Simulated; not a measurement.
# Preparing KPF6 (R-3) as a host crystal, part 3 of 3

Aim: the runs on the perfect crystal KPF6 (R-3) that a defect calculation needs first.

Plane-wave PAW DFT, PBEsol; single point of the host's primitive cell on a dense mesh (the session's first sound run).

So far: The starting structure; Primitive cell on a dense mesh; Self-consistent run; Defect free supercell relaxed from its symmetric sites.

### 5. Defect free supercell relaxed from displaced atoms

This step: plane-wave PAW DFT, PBEsol; relaxation of the defect-free supercell from random displacements, a test of the host's stability.

Contents of pristine.rattled/input.yaml:

```yaml
crystal:
  lattice:
    - [7.3058856063, 4.2180550215, 4.7173913795]
    - [-7.3058856063, 4.2180550215, 4.7173913795]
    - [0.0, -8.436110043, 4.7173913795]
  atoms:
    - { symbol: K, position: [0.25, 0.25, 0.25] }
    - { symbol: P, position: [0.0, 0.0, 0.0] }
    - { symbol: F, position: [0.1244975272, 0.4625153881, 0.1134198996] }
    - { symbol: F, position: [0.1134198996, 0.1244975272, 0.4625153881] }
    - { symbol: F, position: [0.0374846119, 0.3865801004, 0.3755024728] }
    - { symbol: F, position: [0.3865801004, 0.3755024728, 0.0374846119] }
    - { symbol: F, position: [0.3755024728, 0.0374846119, 0.3865801004] }
    - { symbol: F, position: [0.4625153881, 0.1134198996, 0.1244975272] }
    - { symbol: K, position: [0.25, 0.25, 0.75] }
    - { symbol: P, position: [0.0, 0.0, 0.5] }
    - { symbol: F, position: [0.1244975272, 0.4625153881, 0.6134198996] }
    - { symbol: F, position: [0.1134198996, 0.1244975272, 0.9625153881] }
    - { symbol: F, position: [0.0374846119, 0.3865801004, 0.8755024728] }
    - { symbol: F, position: [0.3865801004, 0.3755024728, 0.5374846119] }
    - { symbol: F, position: [0.3755024728, 0.0374846119, 0.8865801004] }
    - { symbol: F, position: [0.4625153881, 0.1134198996, 0.6244975272] }
    - { symbol: K, position: [0.25, 0.75, 0.25] }
    - { symbol: P, position: [0.0, 0.5, 0.0] }
    - { symbol: F, position: [0.1244975272, 0.9625153881, 0.1134198996] }
    - { symbol: F, position: [0.1134198996, 0.6244975272, 0.4625153881] }
    - { symbol: F, position: [0.0374846119, 0.8865801004, 0.3755024728] }
    - { symbol: F, position: [0.3865801004, 0.8755024728, 0.0374846119] }
    - { symbol: F, position: [0.3755024728, 0.5374846119, 0.3865801004] }
    - { symbol: F, position: [0.4625153881, 0.6134198996, 0.1244975272] }
    - { symbol: K, position: [0.25, 0.75, 0.75] }
    - { symbol: P, position: [0.0, 0.5, 0.5] }
    - { symbol: F, position: [0.1244975272, 0.9625153881, 0.6134198996] }
    - { symbol: F, position: [0.1134198996, 0.6244975272, 0.9625153881] }
    - { symbol: F, position: [0.0374846119, 0.8865801004, 0.8755024728] }
    - { symbol: F, position: [0.3865801004, 0.8755024728, 0.5374846119] }
    - { symbol: F, position: [0.3755024728, 0.5374846119, 0.8865801004] }
    - { symbol: F, position: [0.4625153881, 0.6134198996, 0.6244975272] }
    - { symbol: K, position: [0.75, 0.25, 0.25] }
    - { symbol: P, position: [0.5, 0.0, 0.0] }
    - { symbol: F, position: [0.6244975272, 0.4625153881, 0.1134198996] }
    - { symbol: F, position: [0.6134198996, 0.1244975272, 0.4625153881] }
    - { symbol: F, position: [0.5374846119, 0.3865801004, 0.3755024728] }
    - { symbol: F, position: [0.8865801004, 0.3755024728, 0.0374846119] }
    - { symbol: F, position: [0.8755024728, 0.0374846119, 0.3865801004] }
    - { symbol: F, position: [0.9625153881, 0.1134198996, 0.1244975272] }
    - { symbol: K, position: [0.75, 0.25, 0.75] }
    - { symbol: P, position: [0.5, 0.0, 0.5] }
    - { symbol: F, position: [0.6244975272, 0.4625153881, 0.6134198996] }
    - { symbol: F, position: [0.6134198996, 0.1244975272, 0.9625153881] }
    - { symbol: F, position: [0.5374846119, 0.3865801004, 0.8755024728] }
    - { symbol: F, position: [0.8865801004, 0.3755024728, 0.5374846119] }
    - { symbol: F, position: [0.8755024728, 0.0374846119, 0.8865801004] }
    - { symbol: F, position: [0.9625153881, 0.1134198996, 0.6244975272] }
    - { symbol: K, position: [0.75, 0.75, 0.25] }
    - { symbol: P, position: [0.5, 0.5, 0.0] }
    - { symbol: F, position: [0.6244975272, 0.9625153881, 0.1134198996] }
    - { symbol: F, position: [0.6134198996, 0.6244975272, 0.4625153881] }
    - { symbol: F, position: [0.5374846119, 0.8865801004, 0.3755024728] }
    - { symbol: F, position: [0.8865801004, 0.8755024728, 0.0374846119] }
    - { symbol: F, position: [0.8755024728, 0.5374846119, 0.3865801004] }
    - { symbol: F, position: [0.9625153881, 0.6134198996, 0.1244975272] }
    - { symbol: K, position: [0.75, 0.75, 0.75] }
    - { symbol: P, position: [0.5, 0.5, 0.5] }
    - { symbol: F, position: [0.6244975272, 0.9625153881, 0.6134198996] }
    - { symbol: F, position: [0.6134198996, 0.6244975272, 0.9625153881] }
    - { symbol: F, position: [0.5374846119, 0.8865801004, 0.8755024728] }
    - { symbol: F, position: [0.8865801004, 0.8755024728, 0.5374846119] }
    - { symbol: F, position: [0.8755024728, 0.5374846119, 0.8865801004] }
    - { symbol: F, position: [0.9625153881, 0.6134198996, 0.6244975272] }
basis:
  ecutwfc: 340
  xc_grid: 2
hamiltonian:
  xc: pbesol
kpoints:
  mp_grid: { grid: [1, 1, 1] }
scf:
  occupations: { method: fermi_dirac, width: 0.01 }
  max_iter: 80
output:
  forces: true
relax:
  f_tol: 0.01
  max_steps: 120
  random_displacement: { amplitude: 0.08, seed: 57 }
checkpoint:
  write: "../pristine.rattled.run"
  compress: false
  write_wavefunctions: false
  write_every: 100000
```

Started as:

```bash
$ dft run input.yaml --threads 4 --pin off --max-ram 7536MiB --backend cpu --events-out ev --progress --plain --runs-dir out
```

Numbers of over 12 decimals in the logs are rounded to 6 here.

The program printed:

```text
[...]
Crystal: 64 atoms, lattice volume = 872.245 Å³
Basis set: ecut = 340 eV, 12393 PW (Γ), exchange–correlation on 120×120×120 points (8 copies of the dense FFT grid, shifted against one another)
Bands: 288, of which v1, the nominal top of the filled ones, is band 224 counted from 1 (223 counted from 0)
Symmetry: 1 space group operations
k-points: 1
[...]
SCF iter   1: F=—  HF=-56506.120188 eV  |F-HF|=—  |Δ(HF+E_count)|=         —  Δρ=2.05e-2  dr2=1.44e0  ethr=1.77e-3  ⟨swp⟩=8.0  Hψ=1472  notcnv=0  defer=42
[...]
SCF iter   8: F=-56505.677397 eV  HF=-56505.677397 eV  |F-HF|=3.08e-8  |Δ(HF+E_count)|=   2.07e-7  Δρ=6.18e-6  dr2=2.41e-7  ethr=5.58e-10  ⟨swp⟩=4.0  Hψ=800  notcnv=0
SCF 1 converged in 8 iterations: F = -56505.677397 eV  dr2 = 2.41e-7
[...]
relax step   1: F+E_penalty+E_count = -56505.67739724 eV  Δ(F+E_penalty+E_count) = +0.000e0 eV  max|allowed force component| = 5.554e0 eV/Å  Δτ_max = 0.0000 Å  (8 SCF iters, dr2 threshold 2.50e-6 eV, accepted)
[... the SCF cycles and remarks between the steps are left out from here to the last step ...]
relax step   2: F+E_penalty+E_count = -56507.89595341 eV  Δ(F+E_penalty+E_count) = -2.219e0 eV  max|allowed force component| = 3.795e0 eV/Å  Δτ_max = 0.1946 Å  (7 SCF iters, dr2 threshold 1.00e-4 eV, accepted)
relax step   3: F+E_penalty+E_count = -56509.44117704 eV  Δ(F+E_penalty+E_count) = -1.545e0 eV  max|allowed force component| = 1.068e0 eV/Å  Δτ_max = 0.1917 Å  (7 SCF iters, dr2 threshold 1.00e-4 eV, accepted)
relax step   4: F+E_penalty+E_count = -56509.59097247 eV  Δ(F+E_penalty+E_count) = -1.498e-1 eV  max|allowed force component| = 2.756e-1 eV/Å  Δτ_max = 0.2000 Å  (7 SCF iters, dr2 threshold 9.05e-5 eV, accepted)
relax step   5: F+E_penalty+E_count = -56509.66397054 eV  Δ(F+E_penalty+E_count) = -7.300e-2 eV  max|allowed force component| = 1.541e-2 eV/Å  Δτ_max = 0.1086 Å  (7 SCF iters, dr2 threshold 5.05e-6 eV, accepted)
relax step   6: F+E_penalty+E_count = -56509.67228371 eV  Δ(F+E_penalty+E_count) = -8.313e-3 eV  max|allowed force component| = 4.549e-3 eV/Å  Δτ_max = 0.0407 Å  (8 SCF iters, accepted)
relax step   7: F+E_penalty+E_count = -56509.67504054 eV  Δ(F+E_penalty+E_count) = -2.757e-3 eV  max|allowed force component| = 2.100e-2 eV/Å  Δτ_max = 0.0384 Å  (8 SCF iters, accepted)
relax step   8: F+E_penalty+E_count = -56509.67492990 eV  Δ(F+E_penalty+E_count) = +1.106e-4 eV  max|allowed force component| = 2.684e-2 eV/Å  Δτ_max = 0.0128 Å  (7 SCF iters, rejected (line search))
SCF iter   1: F=—  HF=-56509.677633 eV  |F-HF|=—  |Δ(HF+E_count)|=         —  Δρ=1.10e-3  dr2=3.52e-3  ethr=8.47e-6  ⟨swp⟩=4.0  Hψ=578  notcnv=0  defer=56
[...]
SCF iter   6: F=-56509.675185 eV  HF=-56509.675185 eV  |F-HF|=3.39e-8  |Δ(HF+E_count)|=   2.44e-7  Δρ=3.37e-6  dr2=6.64e-8  ethr=2.23e-11  ⟨swp⟩=5.0  Hψ=877  notcnv=0
SCF 9 converged in 6 iterations: F = -56509.675185 eV  dr2 = 6.64e-8
relax step   9: F+E_penalty+E_count = -56509.67518510 eV  Δ(F+E_penalty+E_count) = -1.446e-4 eV  max|allowed force component| = 4.861e-4 eV/Å  Δτ_max = 0.0056 Å  (6 SCF iters, accepted)
SCF converged after 6 iterations
Free energy (F): -56509.675185 eV
[...]
Internal energy: -56509.675185 eV  (E = F + TS)
E sigma→0 (E₀):  -56509.675185 eV
Fermi energy:    4.103189 eV
[...]
--- Forces (eV/Å), atoms counted from 1 ---
  atom   1  K     -0.00021099    -0.00007599     0.00003232
  atom   2  P     -0.00018231    -0.00014474     0.00008195
  atom   3  F      0.00004982     0.00023930    -0.00004628
  atom   4  F      0.00014122    -0.00006588     0.00021544
  atom   5  F     -0.00007151    -0.00005952    -0.00007843
  atom   6  F      0.00010432    -0.00001286     0.00008749
  atom   7  F     -0.00006742    -0.00002503     0.00007759
  atom   8  F      0.00006132    -0.00001426    -0.00025534
  atom   9  K      0.00030180    -0.00007981     0.00008581
  atom  10  P      0.00016994    -0.00014024     0.00003812
  atom  11  F      0.00020193    -0.00002577    -0.00011362
  atom  12  F      0.00003067    -0.00012490    -0.00007274
  atom  13  F      0.00015813     0.00024020     0.00002262
  atom  14  F     -0.00020644    -0.00026153    -0.00010125
  atom  15  F     -0.00000516     0.00008781    -0.00031115
  atom  16  F     -0.00016680     0.00009495     0.00016082
  atom  17  K      0.00002556     0.00039410    -0.00008942
  atom  18  P      0.00014364    -0.00003284     0.00002232
  atom  19  F     -0.00015726    -0.00011240     0.00009716
  atom  20  F      0.00005142     0.00014582    -0.00006454
  atom  21  F     -0.00011163    -0.00008082     0.00019839
  atom  22  F      0.00006416     0.00010869    -0.00024102
  atom  23  F     -0.00022192    -0.00030333     0.00018621
  atom  24  F      0.00006911     0.00014478    -0.00004068
  atom  25  K     -0.00008541    -0.00007419     0.00000853
  atom  26  P     -0.00024760     0.00007399    -0.00044378
  atom  27  F      0.00016196    -0.00009011     0.00008075
  atom  28  F      0.00012960     0.00041274     0.00007526
  atom  29  F      0.00015258    -0.00000573    -0.00005936
  atom  30  F     -0.00020777    -0.00009119    -0.00002327
  atom  31  F     -0.00021540     0.00028294    -0.00009941
  atom  32  F     -0.00032122    -0.00024660     0.00011989
  atom  33  K     -0.00006754     0.00005791    -0.00013554
  atom  34  P     -0.00027984     0.00004390     0.00007238
  atom  35  F      0.00008650     0.00009686    -0.00007396
  atom  36  F     -0.00009663     0.00016691     0.00006896
  atom  37  F     -0.00012467    -0.00025852     0.00021095
  atom  38  F      0.00008725     0.00012043     0.00005188
  atom  39  F     -0.00007843    -0.00000178     0.00017175
  atom  40  F     -0.00008562    -0.00018609     0.00008360
[...]
atom  53  F     -0.00018407     0.00004701     0.00018621
  atom  54  F      0.00003058    -0.00007271     0.00011198
  atom  55  F      0.00023980    -0.00004587     0.00009021
  atom  56  F      0.00005450     0.00032934     0.00020594
  atom  57  K     -0.00018857    -0.00044412    -0.00008279
  atom  58  P     -0.00003011     0.00011860    -0.00010545
  atom  59  F      0.00010431    -0.00005158     0.00000289
  atom  60  F      0.00015761     0.00002094     0.00020390
  atom  61  F      0.00008878     0.00009596    -0.00031969
  atom  62  F      0.00001292    -0.00004764     0.00027658
  atom  63  F      0.00017135     0.00022710     0.00003947
  atom  64  F     -0.00008761    -0.00006988    -0.00015146
  max |Σ_I F_I| component: 1.70e-5 eV/Å
--- Relaxed structure (9 steps of the walk, 8 accepted, 0 SCFs on fresh bases) ---
  F+E_penalty+E_count = -56509.67518510 eV   max|allowed force component| = 4.861e-4 eV/Å
  atoms:
    - { symbol: K, position: [0.250370, 0.250396, 0.250503] }
    - { symbol: P, position: [0.000343, 0.000472, 0.000444] }
    - { symbol: F, position: [0.126045, 0.463110, 0.112538] }
    - { symbol: F, position: [0.112070, 0.126432, 0.463053] }
    - { symbol: F, position: [0.037867, 0.388742, 0.374828] }
    - { symbol: F, position: [0.388282, 0.374621, 0.037874] }
    - { symbol: F, position: [0.374325, 0.037660, 0.388830] }
    - { symbol: F, position: [0.463072, 0.112520, 0.126731] }
    - { symbol: K, position: [0.250180, 0.250528, 0.750491] }
    - { symbol: P, position: [0.000267, 0.000449, 0.500420] }
    - { symbol: F, position: [0.126497, 0.463221, 0.612616] }
    - { symbol: F, position: [0.112169, 0.126449, 0.963095] }
    - { symbol: F, position: [0.037449, 0.388678, 0.874736] }
    - { symbol: F, position: [0.388632, 0.374349, 0.537849] }
    - { symbol: F, position: [0.374460, 0.038047, 0.888941] }
    - { symbol: F, position: [0.462918, 0.112134, 0.626624] }
    - { symbol: K, position: [0.250214, 0.750399, 0.250691] }
    - { symbol: P, position: [8.10851098127785e-5, 0.500478, 0.000715] }
    - { symbol: F, position: [0.126309, 0.963091, 0.112252] }
    - { symbol: F, position: [0.112322, 0.626537, 0.463427] }
    - { symbol: F, position: [0.037648, 0.888631, 0.374455] }
    - { symbol: F, position: [0.388614, 0.874724, 0.038130] }
    - { symbol: F, position: [0.374463, 0.537677, 0.388670] }
    - { symbol: F, position: [0.462736, 0.612418, 0.126468] }
    - { symbol: K, position: [0.250469, 0.750596, 0.750741] }
    - { symbol: P, position: [0.000505, 0.500562, 0.500794] }
    - { symbol: F, position: [0.126242, 0.963119, 0.612250] }
    - { symbol: F, position: [0.111894, 0.626470, 0.963391] }
    - { symbol: F, position: [0.037707, 0.888665, 0.874459] }
    - { symbol: F, position: [0.388496, 0.874340, 0.538025] }
    - { symbol: F, position: [0.374100, 0.537934, 0.888685] }
    - { symbol: F, position: [0.463119, 0.612141, 0.626459] }
    - { symbol: K, position: [0.750449, 0.250613, 0.250749] }
    - { symbol: P, position: [0.500427, 0.000688, 0.000759] }
    - { symbol: F, position: [0.626078, 0.463255, 0.112314] }
    - { symbol: F, position: [0.612113, 0.126303, 0.463307] }
    - { symbol: F, position: [0.537782, 0.388488, 0.374490] }
    - { symbol: F, position: [0.888260, 0.374485, 0.038054] }
    - { symbol: F, position: [0.874291, 0.037784, 0.388580] }
    - { symbol: F, position: [0.962990, 0.112281, 0.126421] }
    - { symbol: K, position: [0.750182, 0.250418, 0.750687] }
    - { symbol: P, position: [0.500304, 0.000325, 0.500659] }
    - { symbol: F, position: [0.626432, 0.462944, 0.612272] }
    - { symbol: F, position: [0.612252, 0.126667, 0.963405] }
    - { symbol: F, position: [0.537441, 0.388763, 0.874527] }
    - { symbol: F, position: [0.888707, 0.374594, 0.538179] }
    - { symbol: F, position: [0.874376, 0.037841, 0.888624] }
    - { symbol: F, position: [0.962875, 0.112262, 0.626373] }
    - { symbol: K, position: [0.750214, 0.750546, 0.250448] }
    - { symbol: P, position: [0.500096, 0.500591, 0.000501] }
    - { symbol: F, position: [0.626404, 0.963345, 0.112591] }
    - { symbol: F, position: [0.612263, 0.626276, 0.463094] }
    - { symbol: F, position: [0.537674, 0.888502, 0.374698] }
    - { symbol: F, position: [0.888514, 0.874492, 0.037779] }
    - { symbol: F, position: [0.874527, 0.537914, 0.388986] }
    - { symbol: F, position: [0.962695, 0.612269, 0.126700] }
    - { symbol: K, position: [0.750398, 0.750425, 0.750456] }
    - { symbol: P, position: [0.500446, 0.500318, 0.500477] }
    - { symbol: F, position: [0.626279, 0.962983, 0.612491] }
    - { symbol: F, position: [0.611888, 0.626562, 0.963109] }
    - { symbol: F, position: [0.537798, 0.888873, 0.874799] }
    - { symbol: F, position: [0.888455, 0.874462, 0.537767] }
    - { symbol: F, position: [0.874105, 0.537841, 0.888900] }
    - { symbol: F, position: [0.963161, 0.612392, 0.626773] }
```

Run time: 17 s. Hardware: 4 threads of Intel Xeon 6975P-C (Granite Rapids), shared host; peak memory 1 GiB.

Relaxation path:

```csv
step,energy less that of the first step (eV),largest force component (eV/Å)
1,0.0000,5.5542
2,-2.2186,3.7951
3,-3.7638,1.0684
4,-3.9136,0.2756
5,-3.9866,0.0154
6,-3.9949,0.0045
7,-3.9976,0.0210
8,-3.9975,0.0268
9,-3.9978,0.0005
```

Relaxation step 8 was tried and not accepted.

The atoms that moved most (Å, from the sites as typed, ahead of the random displacement, the mean shift of all atoms taken out):

```csv
atom,dx,dy,dz,length
F63,-0.012,-0.022,-0.001,0.025
F60,-0.025,-0.001,-0.001,0.025
F14,0.025,0.002,-0.001,0.025
F43,0.012,0.021,-0.001,0.025
F28,-0.024,-0.004,0.000,0.025
F16,0.014,-0.020,-0.001,0.024
F45,-0.015,0.019,-0.001,0.024
F19,0.010,0.022,-0.001,0.024
```

The relaxation ends 62 meV an atom lower than the displaced start, with a largest force component of 4.9e-4 eV/Å.

### 6. Summary of results

```json
{"supercell relaxed in its symmetry less the displaced and relaxed one": "0.001 eV", "energy an atom at the zone centre alone less that on the dense mesh": "0.003 eV"}
```

**Reading.** Step 5: The energy fell by 3.998 eV from the randomly displaced start; against the sites as typed, F63 ends farthest off, by 0.03 Å, once the mean shift is taken out. The displaced cell ends within 0.01 eV of the symmetric one relaxed in its symmetry, so no lower structure shows in this supercell. All at zero temperature.

[Logs are printed without paths, hosts, clocks, repeated set-up lines and the standing remarks that a program may print on its own settings, such as how far it seeks lower states.]

[Hosts, paths, dates, database ids (printed as entryN), source tags and the programs' standing remarks are cut or masked in the printed files.]

[Runs of the host that timed out are not shown.]

[For some hosts the program warned that the k-mesh of the response run may be too coarse for force constants and the static dielectric constant; such warnings are not always shown.]
